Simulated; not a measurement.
# SrO (Fm-3m): Al_Sr, q = −1

One charge state (−1) of a substitutional impurity in SrO (Fm-3m), run in a cell of 54 host atoms with 1 Sr taken out and 1 Al put in.

Calculated with an electronic-structure code; plane-wave PAW DFT, r2SCAN; relaxation and single points of a defect supercell at fixed charge in a uniform background.

### 1. The starting structure

The cell holds 54 atoms: 26 Sr, 27 O and 1 Al. Cell: a = 10.947 Å, b = 10.947 Å, c = 10.947 Å, α = 60.0°, β = 60.0°, γ = 60.0°. It derives from SrO (space group Fm-3m). Nearest the centre at fractional (0.500, 0.500, 0.500): Al27 at 0.00 Å, O30 at 2.58 Å, O36 at 2.58 Å, O52 at 2.58 Å, O48 at 2.58 Å, O46 at 2.58 Å, O34 at 2.58 Å, Sr11 at 3.65 Å. The cell carries charge −1.

Structure file:

```xyz
54
Lattice="0.0000 7.7404 7.7404 7.7404 0.0000 7.7404 7.7404 7.7404 0.0000" Properties=species:S:1:pos:R:3 pbc="T T T"
Sr    2.5801    2.5801    2.5801
O     0.0000    0.0000    0.0000
Sr    5.1603    5.1603    2.5801
O     2.5801    2.5801    0.0000
Sr    7.7404    7.7404    2.5801
O     5.1603    5.1603    0.0000
Sr    5.1603    2.5801    5.1603
O     2.5801    0.0000    2.5801
Sr    7.7404    5.1603    5.1603
O     5.1603    2.5801    2.5801
Sr   10.3205    7.7404    5.1603
O     7.7404    5.1603    2.5801
Sr    7.7404    2.5801    7.7404
O     5.1603    0.0000    5.1603
Sr   10.3205    5.1603    7.7404
O     7.7404    2.5801    5.1603
Sr   12.9007    7.7404    7.7404
O    10.3205    5.1603    5.1603
Sr    2.5801    5.1603    5.1603
O     0.0000    2.5801    2.5801
Sr    5.1603    7.7404    5.1603
O     2.5801    5.1603    2.5801
Sr    7.7404   10.3205    5.1603
O     5.1603    7.7404    2.5801
Sr    5.1603    5.1603    7.7404
O     2.5801    2.5801    5.1603
Al    7.7404    7.7404    7.7404
O     5.1603    5.1603    5.1603
Sr   10.3205   10.3205    7.7404
O     7.7404    7.7404    5.1603
Sr    7.7404    5.1603   10.3205
O     5.1603    2.5801    7.7404
Sr   10.3205    7.7404   10.3205
O     7.7404    5.1603    7.7404
Sr   12.9007   10.3205   10.3205
O    10.3205    7.7404    7.7404
Sr    2.5801    7.7404    7.7404
O     0.0000    5.1603    5.1603
Sr    5.1603   10.3205    7.7404
O     2.5801    7.7404    5.1603
Sr    7.7404   12.9007    7.7404
O     5.1603   10.3205    5.1603
Sr    5.1603    7.7404   10.3205
O     2.5801    5.1603    7.7404
Sr    7.7404   10.3205   10.3205
O     5.1603    7.7404    7.7404
Sr   10.3205   12.9007   10.3205
O     7.7404   10.3205    7.7404
Sr    7.7404    7.7404   12.9007
O     5.1603    5.1603   10.3205
Sr   10.3205   10.3205   12.9007
O     7.7404    7.7404   10.3205
Sr   12.9007   12.9007   12.9007
O    10.3205   10.3205   10.3205
```

Screening for the image-charge correction: ε∞ = 3.86, ε0 = 21.43, computed on the host (DFPT, PBEsol, on the r2SCAN cell), and a cell off the functional's own equilibrium shifts the ionic part.

The cell's shortest repeat is 10.9 Å.

### 2. Geometry, r2SCAN

Each atom starts 0.05 Å or so off its site in a random direction: a symmetric start keeps its symmetry, and would miss off-centre moves and Jahn–Teller distortions. Forces are taken at one point at (¼, ¼, ¼). The cell holds 1 electron more than the neutral one, with a uniform background that keeps it neutral on the whole.

Input file qm1.relax/input.yaml:

```yaml
crystal:
  lattice:
    - [0.0, 2.58013597, 2.58013597]
    - [2.58013597, 0.0, 2.58013597]
    - [2.58013597, 2.58013597, 0.0]
  atoms:
    - { symbol: Sr, position: [0.5, 0.5, 0.5] }
    - { symbol: O, position: [0.0, 0.0, 0.0] }
  supercell: [3, 3, 3]
  defects: [{ substitution: { at: 26, symbol: Al } }]
total_charge: -1
basis:
  ecutwfc: 500
  xc_grid: 2
hamiltonian:
  xc: r2scan
  pseudopotentials: { kind: paw, paw: { folder: soft_1 } }
kpoints:
  mp_grid: { grid: [1, 1, 1], shift: [0.25, 0.25, 0.25] }
scf:
  occupations: { method: fixed }
  max_iter: 60
output:
  forces: true
  charged_corrections: { epsilon: 3.86, static_epsilon: 21.43 }
relax:
  f_tol: 0.02
  max_steps: 80
  random_displacement: { amplitude: 0.05, seed: 6563 }
checkpoint:
  write: "../qm1.relax.run"
  compress: false
  write_wavefunctions: true
  write_every: 100000
```

Started as:

```sh
> dft run input.yaml --threads 4 --pin off --max-ram 15073MiB --backend cpu --events-out ev --progress --plain --runs-dir out
```

Numbers of over 12 decimals in the logs are rounded to 6 here.

The program printed:

```text
[... repeated set-up lines and file paths are left out, and long positions are rounded to six places ...]
Engine: dft, aarch64-unknown-linux-gnu
Pseudopotentials: kind: paw
Pseudopotential: Sr, paw, valence charge 10, recommended cutoff 500 eV (meta_gga), soft_1/Sr.paw
Pseudopotential: O, paw, valence charge 6, recommended cutoff 500 eV (meta_gga), soft_1/O.paw
Pseudopotential: Al, paw, valence charge 3, recommended cutoff 500 eV (meta_gga), soft_1/Al.paw
Functional definition: r2SCAN
  parameter k0 = 0.174
  parameter k1 = 0.065
  parameter a1 = 4.9479
  exchange = r2scan_x(k0 = k0, k1 = k1, a1 = a1)
  correlation = r2scan_c
Crystal: 54 atoms, lattice volume = 927.516 Å³
Basis set: ecut = 500 eV, 23505 PW (Γ), exchange–correlation on 160×160×160 points (8 copies of the dense FFT grid, shifted against one another)
Bands: 267, of which v1, the nominal top of the filled ones, is band 213 counted from 1 (212 counted from 0)
Symmetry: 1 space group operations
k-points: 1
Non-local potential: Sr, projectors of the file, l = 0: 3, l = 1: 2, l = 2: 2
Non-local potential: O, projectors of the file, l = 0: 2, l = 1: 2, l = 2: 1
Non-local potential: Al, projectors of the file, l = 0: 2, l = 1: 2, l = 2: 1
PAW form: soft (Blöchl's): semilocal exchange-correlation on the pseudo side does not see the compensation charge
PAW frozen core: Sr, regenerated for the run's functional (the file was generated under x = pbe(κ = 0.804, μ = 0.219515), c = pbe(β = 0.066725))
PAW frozen core: O, regenerated for the run's functional (the file was generated under x = pbe(κ = 0.804, μ = 0.219515), c = pbe(β = 0.066725))
PAW frozen core: Al, regenerated for the run's functional (the file was generated under x = pbe(κ = 0.804, μ = 0.219515), c = pbe(β = 0.066725))
PAW one-centre angular grid: Sr, 302 points (default); XC on 160 Gauss nodes
PAW one-centre angular grid: O, 302 points (default); XC on 160 Gauss nodes
PAW one-centre angular grid: Al, 302 points (default); XC on 160 Gauss nodes
Initial density: superposition of atomic densities (chi_scale 0.1, normalization cell, long waves kept (reshape's long-wave potential 0.20 eV rms))
Initial wavefunctions: pseudopotential atomic-orbital guess
Functional: x = r2scan, c = r2scan; τ floored in thin density (d = 2e-4 eV/Å³)
SCF iter   1: F=—  HF=-108403.940446 eV  |F-HF|=—  |Δ(HF+E_count)|=         —  Δρ=8.03e-2  dr2=6.29e1  dr2_τ=2.06e0  ethr=3.10e-3  ⟨swp⟩=19.0  Hψ=2148  notcnv=0  defer=51
preconditioner: auto → Resta (q_TF=auto, 2.396 Å⁻¹)  ε∞=3.2  [insulator: Δε(μ)=0.028 eV  Ē_g=15.965 eV  n_scr=180 (ndim 8)  ℏωp=23.6 eV  f_vac=0.000  ε∞_Penn≈3.2]
SCF iter   2: F=—  HF=-108400.576802 eV  |F-HF|=—  |Δ(HF+E_count)|=    3.36e0  Δρ=3.52e-2  dr2=1.39e1  dr2_τ=1.99e0  ethr=3.10e-3  ⟨swp⟩=5.0  Hψ=832  notcnv=0  defer=51
SCF iter   3: F=—  HF=-108399.452510 eV  |F-HF|=—  |Δ(HF+E_count)|=    1.12e0  Δρ=1.59e-2  dr2=2.81e0  dr2_τ=1.13e-1  ethr=3.10e-3  ⟨swp⟩=2.0  Hψ=371  notcnv=0  defer=49
SCF iter   4: F=—  HF=-108400.373576 eV  |F-HF|=—  |Δ(HF+E_count)|=   9.21e-1  Δρ=4.68e-3  dr2=2.52e-1  dr2_τ=2.08e-2  ethr=6.59e-4  ⟨swp⟩=6.0  Hψ=523  notcnv=0  defer=51
SCF iter   5: F=—  HF=-108400.406911 eV  |F-HF|=—  |Δ(HF+E_count)|=   3.33e-2  Δρ=2.14e-3  dr2=6.02e-2  dr2_τ=3.55e-3  ethr=5.91e-5  ⟨swp⟩=6.0  Hψ=456  notcnv=0  defer=52
SCF iter   6: F=—  HF=-108400.405863 eV  |F-HF|=—  |Δ(HF+E_count)|=   1.05e-3  Δρ=1.73e-3  dr2=2.21e-2  dr2_τ=2.60e-3  ethr=1.41e-5  ⟨swp⟩=4.0  Hψ=390  notcnv=0  defer=52
SCF iter   7: F=—  HF=-108400.402212 eV  |F-HF|=—  |Δ(HF+E_count)|=   3.65e-3  Δρ=2.49e-4  dr2=4.20e-4  dr2_τ=3.50e-5  ethr=5.20e-6  ⟨swp⟩=2.0  Hψ=383  notcnv=0  defer=52
SCF iter   8: F=—  HF=-108400.404127 eV  |F-HF|=—  |Δ(HF+E_count)|=   1.92e-3  Δρ=2.09e-4  dr2=3.51e-4  dr2_τ=3.74e-5  ethr=9.86e-8  ⟨swp⟩=4.0  Hψ=456  notcnv=0  defer=52
SCF iter   9: F=—  HF=-108400.404059 eV  |F-HF|=—  |Δ(HF+E_count)|=   6.77e-5  Δρ=3.50e-5  dr2=1.00e-5  dr2_τ=1.12e-6  ethr=8.24e-8  ⟨swp⟩=3.0  Hψ=386  notcnv=0  defer=52
SCF iter  10: F=-108400.404059 eV  HF=-108400.404060 eV  |F-HF|=7.23e-7  |Δ(HF+E_count)|=   8.95e-7  Δρ=1.30e-5  dr2=2.05e-6  dr2_τ=1.98e-7  ethr=2.35e-9  ⟨swp⟩=7.0  Hψ=878  notcnv=0
SCF 1 converged in 10 iterations: F = -108400.404059 eV  dr2 = 2.05e-6
  greatest PAW one-centre occupation: 0.989 electrons in one spin orbital (limit 2), on the Sr atom at site 48 (counted from 0), in its partial waves of l = 0
relax step   1: F+E_penalty+E_count = -108400.40405930 eV  Δ(F+E_penalty+E_count) = +0.000e0 eV  max|allowed force component| = 8.693e-1 eV/Å  Δτ_max = 0.0000 Å  (10 SCF iters, dr2 threshold 1.00e-5 eV, accepted)
[... the SCF cycles and remarks between the steps are left out from here to the last step ...]
relax step   2: F+E_penalty+E_count = -108400.35850948 eV  Δ(F+E_penalty+E_count) = +4.555e-2 eV  max|allowed force component| = 1.187e0 eV/Å  Δτ_max = 0.1949 Å  (7 SCF iters, dr2 threshold 4.72e-5 eV, rejected (line search))
relax step   3: F+E_penalty+E_count = -108401.15124619 eV  Δ(F+E_penalty+E_count) = -7.472e-1 eV  max|allowed force component| = 3.307e-1 eV/Å  Δτ_max = 0.0946 Å  (10 SCF iters, accepted)
relax step   4: F+E_penalty+E_count = -108401.26616820 eV  Δ(F+E_penalty+E_count) = -1.149e-1 eV  max|allowed force component| = 2.376e-1 eV/Å  Δτ_max = 0.1000 Å  (7 SCF iters, dr2 threshold 6.84e-6 eV, accepted)
relax step   5: F+E_penalty+E_count = -108401.38078027 eV  Δ(F+E_penalty+E_count) = -1.146e-1 eV  max|allowed force component| = 4.381e-1 eV/Å  Δτ_max = 0.1464 Å  (7 SCF iters, dr2 threshold 8.17e-6 eV, accepted)
relax step   6: F+E_penalty+E_count = -108401.57190322 eV  Δ(F+E_penalty+E_count) = -1.911e-1 eV  max|allowed force component| = 7.966e-1 eV/Å  Δτ_max = 0.1968 Å  (6 SCF iters, dr2 threshold 9.91e-5 eV, accepted)
relax step   7: F+E_penalty+E_count = -108401.74401594 eV  Δ(F+E_penalty+E_count) = -1.721e-1 eV  max|allowed force component| = 7.351e-1 eV/Å  Δτ_max = 0.1906 Å  (6 SCF iters, dr2 threshold 1.00e-4 eV, accepted)
relax step   8: F+E_penalty+E_count = -108401.89405520 eV  Δ(F+E_penalty+E_count) = -1.500e-1 eV  max|allowed force component| = 4.736e-1 eV/Å  Δτ_max = 0.0942 Å  (6 SCF iters, dr2 threshold 1.00e-4 eV, accepted)
relax step   9: F+E_penalty+E_count = -108401.97862143 eV  Δ(F+E_penalty+E_count) = -8.457e-2 eV  max|allowed force component| = 3.288e-1 eV/Å  Δτ_max = 0.1429 Å  (6 SCF iters, dr2 threshold 9.31e-5 eV, accepted)
relax step  10: F+E_penalty+E_count = -108401.99475567 eV  Δ(F+E_penalty+E_count) = -1.613e-2 eV  max|allowed force component| = 3.219e-2 eV/Å  Δτ_max = 0.0447 Å  (5 SCF iters, dr2 threshold 4.49e-5 eV, accepted)
relax step  11: F+E_penalty+E_count = -108401.99475695 eV  Δ(F+E_penalty+E_count) = -1.283e-6 eV  max|allowed force component| = 3.240e-2 eV/Å  Δτ_max = 0.0000 Å  (4 SCF iters, accepted)
SCF iter   1: F=—  HF=-108401.993210 eV  |F-HF|=—  |Δ(HF+E_count)|=         —  Δρ=3.90e-4  dr2=1.07e-3  dr2_τ=1.02e-2  ethr=1.86e-6  ⟨swp⟩=5.0  Hψ=554  notcnv=0  defer=52
SCF iter   2: F=—  HF=-108401.993507 eV  |F-HF|=—  |Δ(HF+E_count)|=   2.96e-4  Δρ=1.74e-4  dr2=1.85e-4  dr2_τ=2.40e-5  ethr=2.51e-7  ⟨swp⟩=2.0  Hψ=476  notcnv=0  defer=52
SCF iter   3: F=—  HF=-108401.993507 eV  |F-HF|=—  |Δ(HF+E_count)|=   3.27e-7  Δρ=8.14e-5  dr2=5.23e-5  dr2_τ=6.48e-6  ethr=4.34e-8  ⟨swp⟩=2.0  Hψ=400  notcnv=0  defer=51
SCF iter   4: F=—  HF=-108401.995247 eV  |F-HF|=—  |Δ(HF+E_count)|=   1.74e-3  Δρ=2.13e-5  dr2=3.83e-6  dr2_τ=3.91e-7  ethr=1.23e-8  ⟨swp⟩=2.0  Hψ=306  notcnv=0  defer=51
SCF iter   5: F=—  HF=-108401.995250 eV  |F-HF|=—  |Δ(HF+E_count)|=   2.36e-6  Δρ=6.85e-6  dr2=3.83e-7  dr2_τ=4.88e-8  ethr=8.99e-10  ⟨swp⟩=2.0  Hψ=411  notcnv=0  defer=51
SCF iter   6: F=—  HF=-108401.995250 eV  |F-HF|=—  |Δ(HF+E_count)|=   6.37e-8  Δρ=4.15e-6  dr2=1.30e-7  dr2_τ=1.62e-8  ethr=2.35e-11  ⟨swp⟩=6.0  Hψ=990  notcnv=0
SCF iter   7: F=-108401.995250 eV  HF=-108401.995250 eV  |F-HF|=8.73e-10  |Δ(HF+E_count)|=   1.33e-8  Δρ=9.45e-7  dr2=5.18e-9  dr2_τ=6.40e-10  ethr=2.35e-11  ⟨swp⟩=5.0  Hψ=835  notcnv=0
SCF 12 converged in 7 iterations: F = -108401.995250 eV  dr2 = 5.18e-9
relax step  12: F+E_penalty+E_count = -108401.99524970 eV  Δ(F+E_penalty+E_count) = -4.927e-4 eV  max|allowed force component| = 7.214e-3 eV/Å  Δτ_max = 0.0088 Å  (7 SCF iters, accepted)
NSCF: frozen V_eff on 1 k-points
the band table was solved once a step of the walk had ended and its energy, with any forces and stress, was formed, with the checks that follow a solve (1420 applications of the Hamiltonian). They found nothing against the state; [...]
iter 1 solved again at ethr=1.25e-12 eV; its pass at ethr=3.10e-3 eV (dr2=5.31e-9 eV) is discarded
SCF iter   1: F=—  HF=-108401.995250 eV  |F-HF|=—  |Δ(HF+E_count)|=         —  Δρ=9.47e-7  dr2=5.19e-9  dr2_τ=6.41e-10  ethr=1.25e-12  ⟨swp⟩=2.0  Hψ=958  notcnv=0
SCF iter   2: F=-108401.995250 eV  HF=-108401.995250 eV  |F-HF|=6.84e-10  |Δ(HF+E_count)|=   1.19e-9  Δρ=5.08e-7  dr2=1.61e-9  dr2_τ=1.59e-10  ethr=1.22e-12  ⟨swp⟩=3.0  Hψ=566  notcnv=0
SCF 13 converged in 2 iterations: F = -108401.995250 eV  dr2 = 1.61e-9
NSCF: frozen V_eff on 1 k-points
the band table was solved once a step of the walk had ended and its energy, with any forces and stress, was formed, with the checks that follow a solve (952 applications of the Hamiltonian). They found nothing against the state; [...]
SCF converged after 2 iterations
Free energy (F): -108401.995250 eV
Harris-Foulkes:  -108401.995250 eV  (|F-HF|=6.84e-10)
Internal energy: -108401.995250 eV  (E = F + TS)
E sigma→0 (E₀):  -108401.995250 eV
Fermi energy:    10.194033 eV
--- Per-component energies (eV) ---
  E_band       = -1921.704019
  E_kinetic    = 10753.319653
  E_local      = -24023.612882  (includes V_loc(G=0)·N_el)
  E_nonlocal   = 7456.587498
  E_hartree    = 6564.127703
  E_xc         = -6305.021182
  E_vxc        = -7317.904287  (∫ρ·V_xc dr)
  E_paw        = -75424.211687  (= ΣΔE_a)
  E_vpaw       = -2338.445256  (= ΣTr[D̂ρ^β])
  E_aug_tail   = 0.007280  (compensation charges beyond the density's cutoff)
  E_vtau       = 420.088637  (kinetic-family band-sum trace: ∫τ·v_τ [+ j·A + Jᵃ·Aᵃ] dr)
  E_ewald      = -27418.472172
  E_core_change = -4.719460  (= ΣΔE_core)
  E_smearing   = -0.000000  (= −TS)
  E_closure    = 0.000000  (closes the sum)
  E_deformation_potential = -18.268287  (in the stress; not in F)
  Σ components = -108401.995250   (vs F -108401.995250, Δ=0.00e0)
--- Forces (eV/Å), atoms counted from 1 ---
  atom   1  Sr     0.00037606     0.00050790     0.00010514
  atom   2  O     -0.00105031     0.00003102     0.00196204
  [... 6 atoms left out ...]
  atom   9  Sr    -0.00000499    -0.00230257    -0.00064581
  [... 1 atom left out ...]
  atom  11  Sr     0.00243675     0.00018578     0.00149446
  [... 3 atoms left out ...]
  atom  15  Sr     0.00091680     0.00092141     0.00039147
  [... 11 atoms left out ...]
  atom  27  Al    -0.00489907     0.00131699     0.00488186
  [... 2 atoms left out ...]
  atom  30  O     -0.00357304     0.00087863    -0.00021812
  [... 3 atoms left out ...]
  atom  34  O     -0.00158130     0.00352080     0.00033692
  [... 1 atom left out ...]
  atom  36  O      0.00106686     0.00031179     0.00151313
  [... 9 atoms left out ...]
  atom  46  O      0.00479049     0.00105271    -0.00504359
  [... 1 atom left out ...]
  atom  48  O     -0.00118069    -0.00185627    -0.00011068
  [... 3 atoms left out ...]
  atom  52  O      0.00291255    -0.00022336    -0.00710651
  [... 2 atoms left out ...]
  max |Σ_I F_I| component: 5.56e-3 eV/Å
--- Charged-cell corrections in eV (Makov–Payne, q = -1.000 e, ε = 21.430) ---
  F (periodic)     = -108401.995250  (uncorrected; the corrections below are reported, never added to it)
  E_corr1          = +0.099502  (monopole, q²α_M/2εL)
  F Makov-Payne    = -108401.895748  (F + E_corr1; no measured alignment; for a localised charge, not one spread in a band: unchecked)
  no potential alignment in this run, which stands beside a crystal: run the host's input off dft write-host-input, and read the two finished runs by dft place-levels (neither reads a slab, a wire or a sheet, whose cell leaves a vacuum)
--- Band table (eV) ---
  k-point 0: bands = ["-26.2573", "-26.2310", "-26.1541", "-26.1289", [... 259 left out ...] "15.2946", "15.3574", "15.4083", "15.5315"]
--- Relaxed structure (12 steps of the walk, 11 accepted, 0 SCFs on fresh bases) ---
  F+E_penalty+E_count = -108401.99524970 eV   max|allowed force component| = 7.214e-3 eV/Å
  atoms:
    - { symbol: Sr, position: [0.169187, 0.166348, 0.163628] }
    - { symbol: O, position: [-0.016632, 0.000433, 0.016627] }
    [... 6 atoms left out ...]
    - { symbol: Sr, position: [0.179984, 0.497887, 0.499512] }
    [... 1 atom left out ...]
    - { symbol: Sr, position: [0.185681, 0.500463, 0.814262] }
    [... 3 atoms left out ...]
    - { symbol: Sr, position: [0.179945, 0.823512, 0.499493] }
    [... 11 atoms left out ...]
    - { symbol: Al, position: [0.549052, 0.500542, 0.450754] }
    [... 2 atoms left out ...]
    - { symbol: O, position: [0.310775, 0.307791, 0.689363] }
    [... 3 atoms left out ...]
    - { symbol: O, position: [0.323628, 0.684086, 0.309318] }
    [... 1 atom left out ...]
    - { symbol: O, position: [0.310636, 0.693136, 0.689099] }
    [... 9 atoms left out ...]
    - { symbol: O, position: [0.655872, 0.364347, 0.344134] }
    [... 1 atom left out ...]
    - { symbol: O, position: [0.690649, 0.316840, 0.676409] }
    [... 3 atoms left out ...]
    - { symbol: O, position: [0.655704, 0.636709, 0.344026] }
    [... 2 atoms left out ...]
```

The job ended after 4.3 min (4 threads of Arm Neoverse V1, shared host; peak memory 2.2 GiB).

Step by step:

```
step  energy less that of the first step (eV)  largest force component (eV/Å)
   1                                   0.0000                          0.8693
   2                                   0.0455                          1.1871
   3                                  -0.7472                          0.3307
   4                                  -0.8621                          0.2376
   5                                  -0.9767                          0.4381
   6                                  -1.1678                          0.7966
   7                                  -1.3400                          0.7351
   8                                  -1.4900                          0.4736
   9                                  -1.5746                          0.3288
  10                                  -1.5907                          0.0322
  11                                  -1.5907                          0.0324
  12                                  -1.5912                          0.0072
```

Relaxation step 2 was tried and not accepted.

The atoms that moved most (Å, from the sites as typed, ahead of the random displacement, the mean shift of all atoms taken out):

```
atom      dx      dy      dz  length
Al27  -0.377  -0.001   0.377   0.533
 O30  -0.022   0.001  -0.379   0.380
 O36   0.378  -0.002   0.023   0.379
 O46   0.323   0.000   0.150   0.356
 O52  -0.149  -0.002  -0.323   0.356
 O48  -0.052   0.261   0.051   0.272
 O34  -0.051  -0.261   0.053   0.271
Sr11  -0.144   0.000   0.144   0.204
```

The largest force component ends at 0.0072 eV/Å, within the tolerance of 0.02 eV/Å. The energy fell by 1.59 eV, counted from the randomly displaced start.

Neighbours of Al27 at the end:

```
atom  distance (Å)
 O46         1.893
 O52         1.893
 O34         2.877
 O48         2.880
Sr43         3.240
 O36         3.354
 O30         3.355
Sr25         3.440
Sr31         3.441
Sr45         3.442
Sr39         3.442
```

[end of part 1 of 2]

[Logs are printed without paths, hosts, clocks, repeated set-up lines and the standing remarks that a program may print on its own settings, such as how far it seeks lower states.]

[Hosts, paths, dates, database ids (printed as entryN), source tags and the programs' standing remarks are cut or masked in the printed files.]

[A defect's name tells the site on which it was built; relaxed atoms can leave that site.]

[For some hosts the program warned that the k-mesh of the response run may be too coarse for force constants and the static dielectric constant; such warnings are not shown here.]
